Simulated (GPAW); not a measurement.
# A resonance of the C K edge of TiC (Fm-3m) against bond length

The cell was scaled uniformly, with the atoms at fixed fractional places, and the C K spectrum of atom 2 (6 Ti at 2.16 Å (octahedral, site symmetry m-3m) at V × 1) was computed each time (GPAW, PBE, excited-electron core hole (neutral cell), 16-atom cell with 6.1 Å between holes, 7×7×7 k points, dipole transitions, Gaussian full width 0.9 eV up to 4 eV, rising linearly to 3.5 eV at 25 eV). One of the maxima over 12 eV that can be followed through the series is drawn at random; its energy counts from each run's own zero, the lowest empty level, and is refined by a parabola through three grid points.

| volume | nearest distance R (Å) | maximum (eV) |
| --- | --- | --- |
| V × 0.94 | 2.115 | 14.28 |
| V × 0.97 | 2.137 | ? |
| V × 1 | 2.159 | 13.67 |
| V × 1.03 | 2.181 | 13.39 |
| V × 1.06 | 2.202 | 13.11 |

The database entry behind the starting cell differs from later determinations by our own check (0.1 to 0.3 % short, probably kX units), so it need not match the best structure at ambient conditions.

**Question.** A scattering resonance should follow E = a + b/R². Fit this to the given rows and predict the maximum at V × 0.97.

With x = 1/R²: 0.22355, 0.21453, 0.21023 and 0.20624 Å⁻², mean 0.21364; the mean of E is 13.613 eV. Σ(x − x̄)(E − Ē) = 0.01114 and Σ(x − x̄)² = 0.0001654, so b = 67.4 eV Å² and a = 13.613 − 67.4 × 0.21364 = -0.78 eV. The line passes the given rows within 0.01 eV. At R = 2.137 Å, x = 0.21897 and E = 13.97 eV. The run gives 13.98 eV: the interpolation misses by -0.01 eV, against a total move of 1.17 eV over the series. The offset a shouldn't be read as the rule's energy origin: the zero itself moves with volume. Over so small a range of R any smooth trend fits this form. The holes are only 6.1 Å apart, so the shape is probably not converged with cell size; no larger cell was run here. The structure is a published determination, not relaxed.

Wall times in the study that this comes from, which may hold more runs than are used here (GPAW, PBE, TiC, cutoff 430 eV), all on 4 MPI ranks of Arm Neoverse V2, shared host:

| run | atoms | k-mesh | spectrum's k-mesh | empty bands | core hole | wall time |
| --- | --- | --- | --- | --- | --- | --- |
| SCF | 2 | 10×10×10 | – | – | – | 3.9 s |
| core-level spectrum | 16 | 5×5×5 | 7×7×7 | 139 | XCH | 1.9 min |
| core-level spectrum | 16 | 5×5×5 | 7×7×7 | 133 | XCH | 1.7 min |
| core-level spectrum | 16 | 5×5×5 | 7×7×7 | 136 | XCH | 1.8 min |
| core-level spectrum | 16 | 5×5×5 | 7×7×7 | 142 | XCH | 2.1 min |
| core-level spectrum | 16 | 5×5×5 | 7×7×7 | 144 | XCH | 2.1 min |

[Hosts, paths, dates, database ids (printed as entryN), source tags and the programs' standing remarks are cut or masked in the printed files.]

[Lists of maxima count a maximum above −3 eV only where it reaches 4 % of the highest in the window and stands out from its surroundings by 2 % of it (1.5 % where it reaches 55 %); shoulders and weaker maxima are passed over, and of the rest the first, up to two pre-edge ones and the few strongest are named.]
